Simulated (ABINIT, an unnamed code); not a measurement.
Two runs on BeS (F-43m).

The database entry behind the starting cell differs from later determinations by our own check (0.1 to 0.3 % short, probably kX units), so it need not match the best structure at ambient conditions.

```
Be S
1.0
     0.00000    2.42500    2.42500
     2.42500    0.00000    2.42500
     2.42500    2.42500    0.00000
Be S
1 1
Direct
  0.00000 0.00000 0.00000
  0.25000 0.25000 0.25000
```

The cell and positions come from the Crystallography Open Database and are kept as given unless a step says otherwise.

The first (ABINIT, G0W0 on PBE, norm-conserving files, 4×4×4 mesh, 39 bands, screening to 141.5 eV, Godby-Needs plasmon pole) moved the gap on the mesh from 3.11 eV to 4.42 eV.

Question: What gap does the second give (ABINIT, G0W0 on PBE, norm-conserving files, 4×4×4 mesh, 39 bands, screening to 141.5 eV, contour deformation)?

4.44 eV, that is +0.02 eV from the first. These two treatments agree here; that need not hold for other pole counts or grids.

In the G0W0 run levels were corrected at 2 k points alone, so a gap called «on the mesh» is the least over those, and an edge elsewhere would be missed.

The 4×4×4 mesh is coarse for this cell, which bears on the long-range parts of exchange and screening.

Wall times in the study that this comes from, which may hold more runs than are used here (ABINIT, PBE, BeS, 2 atoms, cutoff 38 Ha), all on 1 thread of Arm Neoverse N1, shared host:

| run | k-mesh | bands | screening cutoff | frequencies | wall time |
| --- | --- | --- | --- | --- | --- |
| SCF | 8×8×8 | – | – | – | 25 s |
| states at fixed density | 4×4×4 | 98 | – | – | 55 s |
| screening | 4×4×4 | 39 | 5.2 Ha | plasmon pole | 16 s |
| G0W0 self-energy | 4×4×4 | 39 | 5.2 Ha | plasmon pole | 7.8 s |
| screening | 4×4×4 | 39 | 5.2 Ha | – | 22 s |
| G0W0 self-energy | 4×4×4 | 39 | 5.2 Ha | contour deformation | 6.3 s |

Each time is that of one step. Some steps read the files of earlier runs, which need not all be listed here.

[Paths, hosts, dates, memory and timing lines, banners, echoed tables and standing remarks are left out of the program output.]

[Logs are printed without paths, hosts, clocks, repeated set-up lines and the standing remarks that a program may print on its own settings, such as how far it seeks lower states.]

[Runs of the session that timed out or met a known fault of the program may be left out.]

[Hosts, paths, dates, database ids (printed as entryN), source tags and the programs' standing remarks are cut or masked in the printed files.]

[G0W0 gaps are taken among the corrected bands and points alone; a level outside them can change the order at an edge.]

[Where the unnamed code stands beside ABINIT at settings called matched, ABINIT's density can come from a denser mesh and the files from another edition; pairs whose starting gaps differed by over 0.03 eV were left out, so agreement reads better than it is.]
